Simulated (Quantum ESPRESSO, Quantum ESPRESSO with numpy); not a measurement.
# Zn2SeS: band edges against volume, part 2 of 2

How do the gap and the masses of Zn2SeS follow its volume? The cell was relaxed beforehand at this level; its volume lies 2.0 % under that of the starting entry.

Quantum ESPRESSO 7.5; DFT PBEsol, scalar-relativistic, plane waves, GBRV ultrasoft pseudopotentials.

So far, gap (eV): step 4 (band edges, V/V0 = 1) 1.43; step 8 (cell volume +2.0 %) 1.35; step 10 (cell volume -4.0 %) 1.58; step 12 (cell volume +4.0 %) 1.28; step 14 (cell volume -6.0 %) 1.66.

### 15. Cell, V/V0 = 1.06

The cell differs from the one that the last finished run ended in (a 6.591 → 6.859 Å, b 6.591 → 6.859 Å, c 6.591 → 6.859 Å).

relax.in reads:

```
&CONTROL
  calculation   = 'vc-relax'
  prefix        = 'x'
  outdir        = './tmp'
  pseudo_dir    = './pseudo'
  tprnfor       = .true.
  tstress       = .true.
  forc_conv_thr = 1.5d-04
  etot_conv_thr = 1.0d-06
  nstep         = 40
/
&SYSTEM
  ibrav       = 0
  nat         = 4
  ntyp        = 3
  ecutwfc     = 45.0
  ecutrho     = 270.0
  occupations = 'smearing'
  smearing    = 'gaussian'
  degauss     = 0.001
/
&ELECTRONS
  conv_thr         = 1.0d-10
  mixing_beta      = 0.7
  electron_maxstep = 100
/
&IONS
/
&CELL
  press_conv_thr = 0.1
  cell_dofree    = 'shape'
/
ATOMIC_SPECIES
 Zn     65.3800  Zn.upf
 Se     78.9710  Se.upf
 S      32.0600  S.upf
CELL_PARAMETERS angstrom
     1.978775185    1.142446386    6.467243227
    -1.978775185    1.142446386    6.467243227
     0.000000000   -2.284892772    6.467243228
ATOMIC_POSITIONS crystal
 Zn     0.003929241   0.003929241   0.003929241
 Zn     0.496223298   0.496223298   0.496223298
 Se     0.624329737   0.624329737   0.624329737
 S      0.125516724   0.125516724   0.125516724
K_POINTS automatic
 6 6 6 0 0 0
```

Started as:

```bash
> OMP_NUM_THREADS=1 mpirun -n 4 pw.x -nk 4 -in relax.in > relax.out
```

It took 4.3 min on 4 MPI ranks of Arm Neoverse V1, shared host; peak memory 0.17 GiB; 17 min of CPU time.

The pressure is -3.67 GPa.

### 16. Band edges, V/V0 = 1.06

bands.in reads:

```
&CONTROL
  verbosity = 'high'
  calculation   = 'bands'
  prefix        = 'x'
  outdir        = './tmp'
  pseudo_dir    = './pseudo'
/
&SYSTEM
  nbnd = 36
  ibrav       = 0
  nat         = 4
  ntyp        = 3
  ecutwfc     = 45.0
  ecutrho     = 270.0
  occupations = 'smearing'
  smearing    = 'gaussian'
  degauss     = 0.001
/
&ELECTRONS
  diago_full_acc = .true.
  diago_thr_init = 1.0d-9
  conv_thr         = 1.0d-10
  mixing_beta      = 0.7
  electron_maxstep = 100
/
ATOMIC_SPECIES
 Zn     65.3800  Zn.upf
 Se     78.9710  Se.upf
 S      32.0600  S.upf
CELL_PARAMETERS angstrom
     1.979035069    1.142596430    6.465544802
    -1.979035069    1.142596430    6.465544802
     0.000000000   -2.285192860    6.465544803
ATOMIC_POSITIONS crystal
 Zn     0.003769377   0.003769377   0.003769377
 Zn     0.496395948   0.496395948   0.496395948
 Se     0.624596219   0.624596219   0.624596219
 S      0.125237457   0.125237457   0.125237457
K_POINTS crystal
 106
   0.000000000  0.000000000  0.000000000 1
   0.002519786 -0.002519786  0.000000000 1
   0.001454799  0.001454799 -0.002909598 1
   0.008232187  0.008232187  0.008232187 1
   0.002810456 -0.000753059 -0.002057396 1
   0.000753059 -0.002810456  0.002057396 1
   0.007602793  0.004039278  0.005821035 1
  -0.004039278 -0.007602793 -0.005821035 1
      [... 98 more points cut here ...]
```

Started as:

```bash
> OMP_NUM_THREADS=1 mpirun -n 4 pw.x -nk 4 -in bands.in > bands.out
```

Elapsed: 74 s, on 4 MPI ranks; peak memory 0.17 GiB.

Principal masses from central differences at 0.008 and 0.03 1/Å; none where several bands meet, where no mass tensor could be fitted or where the gap at the point is too small for a parabola; 0.04 and 0.08 1/Å away from Γ, extrapolated to zero step, since the plane-wave count jumps with k. Band extrema:

```csv
band,point,k1,k2,k3,valleys in the zone,degeneracy,E - E_VBM (eV),direct gap there (eV),m1 (m_e),m2 (m_e),m3 (m_e),DOS mass of one valley (m_e),conductivity mass (m_e),non-parabolicity (1/eV)
conduction,Γ,0,0,0,1,1,1.213,1.213,0.115,0.115,0.119,0.116,0.116,0.81
valence,Γ,0,0,0,1,2,0,1.213,-,-,-,-,-,-
```

The gap is 1.213 eV, -214 meV against the first member of the series.

### 17. Cell, V/V0 = 0.91

The cell differs from the one that the last finished run ended in (a 6.858 → 6.519 Å, b 6.858 → 6.519 Å, c 6.858 → 6.519 Å).

Edit relax.in of step 15 so:

```diff
@@ -37,5 +37,5 @@
 CELL_PARAMETERS angstrom
-     1.978775185    1.142446386    6.467243227
-    -1.978775185    1.142446386    6.467243227
-     0.000000000   -2.284892772    6.467243228
+     1.880651384    1.085794583    6.146544597
+    -1.880651384    1.085794583    6.146544597
+     0.000000000   -2.171589165    6.146544597
 ATOMIC_POSITIONS crystal
```

Started as:

```bash
> OMP_NUM_THREADS=1 mpirun -n 4 pw.x -nk 4 -in relax.in > relax.out
```

Run time: 4.9 min. Hardware: 4 MPI ranks; peak memory 0.17 GiB.

The pressure is 8.44 GPa.

### 18. Band edges, V/V0 = 0.91

bands.in reads:

```
&CONTROL
  verbosity = 'high'
  calculation   = 'bands'
  prefix        = 'x'
  outdir        = './tmp'
  pseudo_dir    = './pseudo'
/
&SYSTEM
  nbnd = 36
  ibrav       = 0
  nat         = 4
  ntyp        = 3
  ecutwfc     = 45.0
  ecutrho     = 270.0
  occupations = 'smearing'
  smearing    = 'gaussian'
  degauss     = 0.001
/
&ELECTRONS
  diago_full_acc = .true.
  diago_thr_init = 1.0d-9
  conv_thr         = 1.0d-10
  mixing_beta      = 0.7
  electron_maxstep = 100
/
ATOMIC_SPECIES
 Zn     65.3800  Zn.upf
 Se     78.9710  Se.upf
 S      32.0600  S.upf
CELL_PARAMETERS angstrom
     1.880247668    1.085561497    6.149184383
    -1.880247668    1.085561497    6.149184383
     0.000000000   -2.171122994    6.149184383
ATOMIC_POSITIONS crystal
 Zn     0.004310558   0.004310558   0.004310558
 Zn     0.495830329   0.495830329   0.495830329
 Se     0.623892835   0.623892835   0.623892835
 S      0.125965278   0.125965278   0.125965278
K_POINTS crystal
 106
   0.000000000  0.000000000  0.000000000 1
   0.002394006 -0.002394006  0.000000000 1
   0.001382180  0.001382180 -0.002764360 1
   0.007829385  0.007829385  0.007829385 1
   0.002670166 -0.000715469 -0.001954697 1
   0.000715469 -0.002670166  0.001954697 1
   0.007229029  0.003843393  0.005536211 1
  -0.003843393 -0.007229029 -0.005536211 1
      [... 98 more points cut here ...]
```

Started as:

```bash
> OMP_NUM_THREADS=1 mpirun -n 4 pw.x -nk 4 -in bands.in > bands.out
```

The job ended after 98 s (4 MPI ranks; peak memory 0.17 GiB).

Principal masses from central differences at 0.008 and 0.03 1/Å; none where several bands meet, where no mass tensor could be fitted or where the gap at the point is too small for a parabola; 0.04 and 0.08 1/Å away from Γ, extrapolated to zero step, since the plane-wave count jumps with k. Band extrema:

```csv
band,point,k1,k2,k3,valleys in the zone,degeneracy,E - E_VBM (eV),direct gap there (eV),m1 (m_e),m2 (m_e),m3 (m_e),DOS mass of one valley (m_e),conductivity mass (m_e),non-parabolicity (1/eV)
conduction,Γ,0,0,0,1,1,1.777,1.777,0.152,0.152,0.157,0.154,0.153,-
valence,Γ,0,0,0,1,2,0,1.777,-,-,-,-,-,-
```

The gap is 1.777 eV, +351 meV against the first member of the series.

### 19. Cell, V/V0 = 0.88

The cell differs from the one that the last finished run ended in (a 6.521 → 6.446 Å, b 6.521 → 6.446 Å, c 6.521 → 6.446 Å).

Edit relax.in of step 17 so:

```diff
@@ -37,5 +37,5 @@
 CELL_PARAMETERS angstrom
-     1.880651384    1.085794583    6.146544597
-    -1.880651384    1.085794583    6.146544597
-     0.000000000   -2.171589165    6.146544597
+     1.859753527    1.073729200    6.078244004
+    -1.859753527    1.073729200    6.078244004
+     0.000000000   -2.147458399    6.078244004
 ATOMIC_POSITIONS crystal
```

Started as:

```bash
> OMP_NUM_THREADS=1 mpirun -n 4 pw.x -nk 4 -in relax.in > relax.out
```

Elapsed: 4.7 min, on 4 MPI ranks; peak memory 0.17 GiB.

The pressure is 12.32 GPa.

### 20. Band edges, V/V0 = 0.88

bands.in reads:

```
&CONTROL
  verbosity = 'high'
  calculation   = 'bands'
  prefix        = 'x'
  outdir        = './tmp'
  pseudo_dir    = './pseudo'
/
&SYSTEM
  nbnd = 36
  ibrav       = 0
  nat         = 4
  ntyp        = 3
  ecutwfc     = 45.0
  ecutrho     = 270.0
  occupations = 'smearing'
  smearing    = 'gaussian'
  degauss     = 0.001
/
&ELECTRONS
  diago_full_acc = .true.
  diago_thr_init = 1.0d-9
  conv_thr         = 1.0d-10
  mixing_beta      = 0.7
  electron_maxstep = 100
/
ATOMIC_SPECIES
 Zn     65.3800  Zn.upf
 Se     78.9710  Se.upf
 S      32.0600  S.upf
CELL_PARAMETERS angstrom
     1.859240872    1.073433218    6.081596417
    -1.859240872    1.073433218    6.081596417
     0.000000000   -2.146866436    6.081596417
ATOMIC_POSITIONS crystal
 Zn     0.004464386   0.004464386   0.004464386
 Zn     0.495669159   0.495669159   0.495669159
 Se     0.623730204   0.623730204   0.623730204
 S      0.126135251   0.126135251   0.126135251
K_POINTS crystal
 106
   0.000000000  0.000000000  0.000000000 1
   0.002367259 -0.002367259  0.000000000 1
   0.001366738  0.001366738 -0.002733475 1
   0.007743329  0.007743329  0.007743329 1
   0.002640334 -0.000707475 -0.001932859 1
   0.000707475 -0.002640334  0.001932859 1
   0.007149265  0.003801456  0.005475360 1
  -0.003801456 -0.007149265 -0.005475360 1
      [... 98 more points cut here ...]
```

Started as:

```bash
> OMP_NUM_THREADS=1 mpirun -n 4 pw.x -nk 4 -in bands.in > bands.out
```

It took 1.8 min on 4 MPI ranks; peak memory 0.17 GiB; 7.1 min of CPU time.

Principal masses from central differences at 0.008 and 0.03 1/Å; none where several bands meet, where no mass tensor could be fitted or where the gap at the point is too small for a parabola; 0.04 and 0.08 1/Å away from Γ, extrapolated to zero step, since the plane-wave count jumps with k. Band extrema:

```csv
band,point,k1,k2,k3,valleys in the zone,degeneracy,E - E_VBM (eV),direct gap there (eV),m1 (m_e),m2 (m_e),m3 (m_e),DOS mass of one valley (m_e),conductivity mass (m_e),non-parabolicity (1/eV)
conduction,Γ,0,0,0,1,1,1.902,1.902,0.16,0.16,0.168,0.162,0.162,-
valence,Γ,0,0,0,1,2,0,1.902,-,-,-,-,-,-
```

The gap is 1.902 eV, +476 meV against the first member of the series.

### 21. The series

This step: DFT PBEsol, scalar-relativistic, plane waves, GBRV ultrasoft pseudopotentials (Quantum ESPRESSO with numpy post-processing).

Volume imposed, shape and ions relaxed. Series, by row:

```csv
V/V0,strain of the first free axis,strain of the second free axis,pressure (GPa),volume (Å³/atom),gap (eV),VBM,CBM,electron conductivity mass (m_e),hole conductivity mass (m_e)
0.88,-,-,12.32,18.21,1.902,Γ,Γ,0.162,0.597
0.91,-,-,8.44,18.83,1.777,Γ,Γ,0.153,0.623
0.94,-,-,5.16,19.45,1.656,Γ,Γ,0.145,0.65
0.96,-,-,3.26,19.86,1.578,Γ,Γ,0.14,0.666
0.98,-,-,1.55,20.27,1.502,Γ,Γ,0.135,0.683
1,-,-,0.03,20.69,1.427,Γ,Γ,0.13,0.701
1.02,-,-,-1.34,21.1,1.353,Γ,Γ,0.126,0.719
1.04,-,-,-2.57,21.52,1.282,Γ,Γ,0.121,0.736
1.06,-,-,-3.67,21.93,1.213,Γ,Γ,0.116,0.754
```

### 22. Summary of results

| Quantity | Value |
| --- | --- |
| V/V0 = 0.88 | gap 1.902 eV, electron conductivity mass 0.162 mₑ, pressure 12.3 GPa |
| V/V0 = 0.91 | gap 1.777 eV, electron conductivity mass 0.153 mₑ, pressure 8.4 GPa |
| V/V0 = 0.94 | gap 1.656 eV, electron conductivity mass 0.145 mₑ, pressure 5.2 GPa |
| V/V0 = 0.96 | gap 1.578 eV, electron conductivity mass 0.14 mₑ, pressure 3.3 GPa |
| V/V0 = 0.98 | gap 1.502 eV, electron conductivity mass 0.135 mₑ, pressure 1.6 GPa |
| V/V0 = 1 | gap 1.427 eV, electron conductivity mass 0.13 mₑ, pressure 0.0 GPa |
| V/V0 = 1.02 | gap 1.353 eV, electron conductivity mass 0.126 mₑ, pressure -1.3 GPa |
| V/V0 = 1.04 | gap 1.282 eV, electron conductivity mass 0.121 mₑ, pressure -2.6 GPa |
| V/V0 = 1.06 | gap 1.213 eV, electron conductivity mass 0.116 mₑ, pressure -3.7 GPa |

**Reading.** A parabola through the 5 volumes nearest rest with the conduction minimum at Γ gives dE_g/dlnV = -3.70 eV at V/V0 = 1, and the pressures give a bulk modulus of 72 GPa there, so the gap moves by 51 meV/GPa. The structure type is kept, and no dislocations or phase changes relieve the strain. Masses in the series are curvatures where the edge is a single band and thermal averages where it is degenerate or crowded, so they are not all alike in kind. Semilocal functionals usually give gaps that are too small, and light masses that are too light along with them. Spin–orbit coupling is left out, which can shift and split bands of the heavier elements.

[Launcher and loader lines and one remark on files are left out of these logs.]

[Logs are printed without paths, hosts, clocks, repeated set-up lines and the standing remarks that a program may print on its own settings, such as how far it seeks lower states.]

[Hosts, paths, dates, database ids (printed as entryN), source tags and the programs' standing remarks are cut or masked in the printed files.]
